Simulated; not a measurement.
# Cost against accuracy in the optics of Ta2CS2 (model structure)

Settings are changed, step by step, from a base run on Ta2CS2 (model structure). The structure is a model built here, which may or may not match a known phase.

Program: an electronic-structure code. Level of theory: DFT, PBE, plane-wave PAW, default files, scalar-relativistic, independent-particle optical response without local fields. Results are calculated unless marked as measured.

Most raw output is cut from this account.

### 1. The starting structure

The cell holds 5 atoms: 2 Ta, 2 S and 1 C. Cell: a = 3.332 Å, b = 3.332 Å, c = 34.511 Å, α = 90.0°, β = 90.0°, γ = 60.0°. All Nb replaced by Ta in a single layer of Nb2CS2. Vacuum lies along c. The height across the vacuum is the one that the program set for its solve, not the one typed.

As a file:

```cif
data_structure
_symmetry_space_group_name_H-M 'P 1'
_symmetry_Int_Tables_number 1
_cell_length_a 3.3316
_cell_length_b 3.3316
_cell_length_c 34.5107
_cell_angle_alpha 90.000
_cell_angle_beta 90.000
_cell_angle_gamma 60.000
_cell_volume 331.73
loop_
_atom_site_label
_atom_site_type_symbol
_atom_site_fract_x
_atom_site_fract_y
_atom_site_fract_z
_atom_site_occupancy
Ta1 Ta 0.33333 0.33333 0.27753 1
Ta2 Ta 0.66667 0.66667 0.33860 1
S3 S 0.33333 0.33333 0.38565 1
S4 S 0.66667 0.66667 0.23047 1
C5 C 0.00000 0.00000 0.30806 1
```

### 2. Relaxation

The structure was built or cut out here, so it is relaxed before any spectrum is computed.

This step: DFT, PBE, plane-wave PAW, default files, scalar-relativistic, relaxation.

Input file input.yaml:

```yaml
crystal:
  lattice:
    - [3.33158827, 0.0, 0.0]
    - [1.66579414, 2.88524008, 0.0]
    - [0.0, 0.0, 21.26276667]
  atoms:
    - { symbol: Ta, position: [0.33333333, 0.33333333, 0.45043956] }
    - { symbol: Ta, position: [0.66666667, 0.66666667, 0.54956044] }
    - { symbol: S, position: [0.33333333, 0.33333333, 0.62593226] }
    - { symbol: S, position: [0.66666667, 0.66666667, 0.37406774] }
    - { symbol: C, position: [0.0, 0.0, 0.5] }
  periodic: [true, true, false]
kpoints:
  mp_grid: { grid: [9, 9, 1] }
scf:
  occupations: { method: fermi_dirac, width: 0.05 }
hamiltonian:
  xc: pbe
  pseudopotentials: { kind: paw }
output:
  forces: true
  stress: true
relax:
  f_tol: 0.02
  max_steps: 50
  cell: {}
```

Command:

```
> dft run input.yaml --threads 4 --pin off --max-ram 8192MiB --backend cpu --events-out ev --progress --plain --runs-dir out
```

Run time: 3.9 s. Hardware: 4 threads of AMD EPYC 9R45, shared host; peak memory 0.75 GiB.

With the open boundary the program solves in a cell lengthened to 34.5 Å along the normal; volumes below are of that cell.

Relaxation path:

```tsv
step	energy less that of the first step (eV)	largest force component (eV/Å)	volume (Å³)
1	0.0000	3.0843	331.73
2	-0.3016	1.5473	325.18
3	-0.3975	0.2095	323.52
4	-0.4029	0.0721	323.43
5	-0.4036	0.0019	323.11
6*	-0.4025	0.0018	323.11
```

Relaxation steps marked * repeat the geometry before them on a plane-wave basis chosen anew for their cell, so energy and pressure can jump there.

The run keeps the 12 symmetry operations that it works with, so distortions that break them were not tested.

```tsv
cell as run	before	after	change
a (Å)	3.332	3.288	-1.3 %
b (Å)	3.332	3.288	-1.3 %
```

The atoms that moved most (Å, along periodic axes as changes of fractional coordinates times the final cell, across vacuum about the mean position):

```tsv
atom	dx	dy	dz	length
S4	0.000	0.000	-0.130	0.130
S3	0.000	0.000	0.130	0.130
Ta2	0.000	0.000	0.129	0.129
Ta1	0.000	0.000	-0.129	0.129
```

Final coordinates:

```cif
data_structure
_symmetry_space_group_name_H-M 'P 1'
_symmetry_Int_Tables_number 1
_cell_length_a 3.2880
_cell_length_b 3.2880
_cell_length_c 34.5107
_cell_angle_alpha 90.000
_cell_angle_beta 90.000
_cell_angle_gamma 60.000
_cell_volume 323.11
loop_
_atom_site_label
_atom_site_type_symbol
_atom_site_fract_x
_atom_site_fract_y
_atom_site_fract_z
_atom_site_occupancy
Ta1 Ta 0.33333 0.33333 0.27378 1
Ta2 Ta 0.66667 0.66667 0.34235 1
S3 S 0.33333 0.33333 0.38942 1
S4 S 0.66667 0.66667 0.22670 1
C5 C 0.00000 0.00000 0.30806 1
```

The relaxation ends with a largest force component of 0.0018 eV/Å.

### 3. Spectrum

The spectrum is a sum over vertical transitions between filled and empty bands at the fixed density, so many empty bands are needed.

This step: DFT, PBE, plane-wave PAW, default files, scalar-relativistic, independent-particle optical response without local fields.

Input file input.yaml:

```yaml
crystal:
  lattice:
    - [3.2879978824, -2.8e-09, 0.0]
    - [1.6439989436, 2.8474896923, 0.0]
    - [0.0, 0.0, 20.62]
  atoms:
    - { symbol: Ta, position: [0.3333333333, 0.3333333333, 0.4426178316] }
    - { symbol: Ta, position: [0.6666666667, 0.6666666667, 0.5573821684] }
    - { symbol: S, position: [0.3333333333, 0.3333333333, 0.6361658666] }
    - { symbol: S, position: [0.6666666667, 0.6666666667, 0.3638341334] }
    - { symbol: C, position: [0.0, 0.0, 0.5] }
kpoints:
  mp_grid: { grid: [12, 12, 1] }
scf:
  occupations: { method: fermi_dirac, width: 0.05 }
hamiltonian:
  xc: pbe
  pseudopotentials: { kind: paw }
output:
  optics:
    e_range: [0, 20]
    de: 0.05
    sigma: 0.05
    drude_damping: 0.05
    nscf_kmesh: { grid: [18, 18, 1] }
    bands: { spectra_wanted_up_to: 20 }
```

The job ended after 19 s (4 threads; peak memory 1.5 GiB; 71 s of CPU time).

Read-outs, printed or worked out from the files:

- strongest absorbance peak: 7.822 eV
- peak absorbance: 26.99 %
- bands summed: 99
- spectra valid up to: 27.66 eV
- program's estimate of the k-sum error in Im epsilon: 0.29 %
- electrons in the f-sum: 36.88

The absorbance of the free sheet, E ∥ x or y has structure finer than the step of the table below, so its rows give means over 1 eV, whole bins alone (the curve runs from 0.3 to 20 eV). Peaks (eV: height): 4.3: 25.2, 4.7: 24.4, 6.5: 23.1, 7.8: 26.7, 8.2: 25.2, 9.7: 20.3, 10.4: 18.4.

Table of absorbance of the free sheet, E ∥ x or y by photon energy; means over each step:

```tsv
photon energy (eV)	absorbance of the free sheet, E ∥ x or y (%)
1	5.87
2	3.16
3	8.63
4	14.9
5	20.6
6	17.4
7	16.2
8	22.1
9	15.8
10	17.3
11	15.1
12	12.4
13	11.6
14	11.1
15	9.89
16	7.16
17	4.62
18	4.63
19	3.89
```

### 4. Sum at the mesh points, 17×17×1

Without k·p interpolation the sum runs over the mesh points alone, as most programs do it; it is cheaper and noisier.

Edit input.yaml of step 3 so:

```diff
@@ -24,3 +24,4 @@
     drude_damping: 0.05
-    nscf_kmesh: { grid: [18, 18, 1] }
+    nscf_kmesh: { grid: [17, 17, 1] }
+    kdotp_interpolation: "off"
     bands: { spectra_wanted_up_to: 20 }
```

Elapsed: 7.2 s, on 4 threads; peak memory 0.92 GiB.

This step gave:

* electrons in the f-sum: 37.44

The sum runs over mesh points 0.13 Å⁻¹ apart with no interpolation, so peaks are partly noise of the mesh, and the Drude plasma energy, a sum over the Fermi surface, isn't converged.

The absorbance of the free sheet has structure finer than the step of the table below, so its rows give means over 0.5 eV, whole bins alone (the curve runs from 0.3 to 20 eV). Peaks (eV: height): base run 4.30: 25.2, 4.70: 24.4, 6.55: 23.1, 7.80: 26.7, 8.15: 25.2, 9.70: 20.3, 10.45: 18.4; sum at the mesh points, 17×17×1 4.25: 27.8, 4.60: 31.3, 5.20: 23.2, 7.45: 25.5, 7.80: 28.4, 8.15: 27.1, 8.45: 25.1.

The runs together. The absorbance of the free sheet by photon energy; means over each step:

```tsv
photon energy (eV)	base run (%)	sum at the mesh points, 17×17×1 (%)
1.0	4.14	4.80
1.5	1.98	2.19
2.0	2.91	3.07
2.5	5.57	5.38
3.0	9.55	9.83
3.5	8.46	8.10
4.0	14.4	14.7
4.5	23.3	22.6
5.0	20.4	20.1
5.5	18.5	18.3
6.0	16.9	17.0
6.5	18.0	17.6
7.0	13.9	13.8
7.5	18.6	18.2
8.0	23.6	23.6
8.5	20.5	20.0
9.0	14.8	14.9
9.5	16.8	16.9
10.0	16.4	16.5
10.5	17.2	17.3
11.0	15.8	15.2
11.5	12.2	12.1
12.0	12.7	12.7
12.5	12.6	12.8
13.0	11.3	11.5
13.5	10.5	10.3
14.0	11.4	11.5
14.5	10.9	11.2
15.0	9.72	9.27
15.5	8.81	8.83
16.0	7.29	7.30
16.5	5.55	5.46
17.0	4.44	4.49
17.5	4.47	4.43
18.0	4.65	4.60
18.5	4.42	4.50
19.0	3.94	3.93
19.5	3.40	3.48
```

### 5. Settings drawn wide

A setting or two is moved away from the usual value to see whether the spectrum cares.

Edit input.yaml of step 4 so:

```diff
@@ -11,2 +11,3 @@
     - { symbol: C, position: [0.0, 0.0, 0.5] }
+  symmetry: { detect: false }
 kpoints:
@@ -24,4 +25,3 @@
     drude_damping: 0.05
-    nscf_kmesh: { grid: [17, 17, 1] }
-    kdotp_interpolation: "off"
+    nscf_kmesh: { grid: [18, 18, 1] }
     bands: { spectra_wanted_up_to: 20 }
```

Wall time 2 min (4 threads); peak memory 3.2 GiB.

Read-outs, printed or worked out from the files:

* strongest absorbance peak: 7.823 eV
* electrons in the f-sum: 36.88

The absorbance of the free sheet has structure finer than the step of the table below, so its rows give means over 0.5 eV, whole bins alone (the curve runs from 0.3 to 20 eV). Peaks (eV: height): base run 4.30: 25.2, 4.70: 24.4, 6.55: 23.1, 7.80: 26.7, 8.15: 25.2, 9.70: 20.3, 10.45: 18.4; settings drawn wide 4.30: 25.2, 4.70: 24.4, 6.55: 23.1, 7.80: 26.7, 8.15: 25.2, 9.70: 20.3, 10.45: 18.4.

The runs together. The absorbance of the free sheet by photon energy; means over each step:

```tsv
photon energy (eV)	base run (%)	settings drawn wide (%)
1.0	4.14	4.14
1.5	1.98	1.98
2.0	2.91	2.91
2.5	5.57	5.57
3.0	9.55	9.55
3.5	8.46	8.46
4.0	14.4	14.4
4.5	23.3	23.3
5.0	20.4	20.4
5.5	18.5	18.5
6.0	16.9	16.9
6.5	18.0	18.0
7.0	13.9	13.9
7.5	18.6	18.6
8.0	23.6	23.6
8.5	20.5	20.5
9.0	14.8	14.8
9.5	16.8	16.8
10.0	16.4	16.4
10.5	17.2	17.2
11.0	15.8	15.8
11.5	12.2	12.2
12.0	12.7	12.7
12.5	12.6	12.6
13.0	11.3	11.3
13.5	10.5	10.5
14.0	11.4	11.4
14.5	10.9	10.9
15.0	9.72	9.72
15.5	8.81	8.81
16.0	7.29	7.29
16.5	5.55	5.55
17.0	4.44	4.44
17.5	4.47	4.47
18.0	4.65	4.65
18.5	4.42	4.42
19.0	3.94	3.94
19.5	3.40	3.40
```

The strongest peak stays at 7.82 eV, at 6.4 times the base run's time.

### 6. Results

| Quantity | Value |
| --- | --- |
| strongest absorbance peak | 7.82 eV |
| peak absorbance | 27.0 % |

In words: In the base run the highest peak of the absorbance, the carriers’ rise at the lowest energies apart, is 27.0 % of normally incident light, at 7.82 eV (E ∥ x, up to 20 eV). The carriers' damping of 0.05 eV is typed, not computed; it shapes the response at the lowest energies. The run has no spin polarisation; magnetic order or correlation, untested here, could change the spectrum. Spin-orbit coupling is left out although heavy atoms are present. In the base run the cell is 20.6 Å high, and the in-plane polarisability is (ε − 1) times that height over 4π; a run in another cell uses its own height. The Fermi-Dirac width of 0.05 eV acts as an electron temperature of 580 K in the carriers' term.

[Logs are printed without paths, hosts, clocks, repeated set-up lines and the standing remarks that a program may print on its own settings, such as how far it seeks lower states.]

[Hosts, paths, dates, database ids (printed as entryN), source tags and the programs' standing remarks are cut or masked in the printed files.]
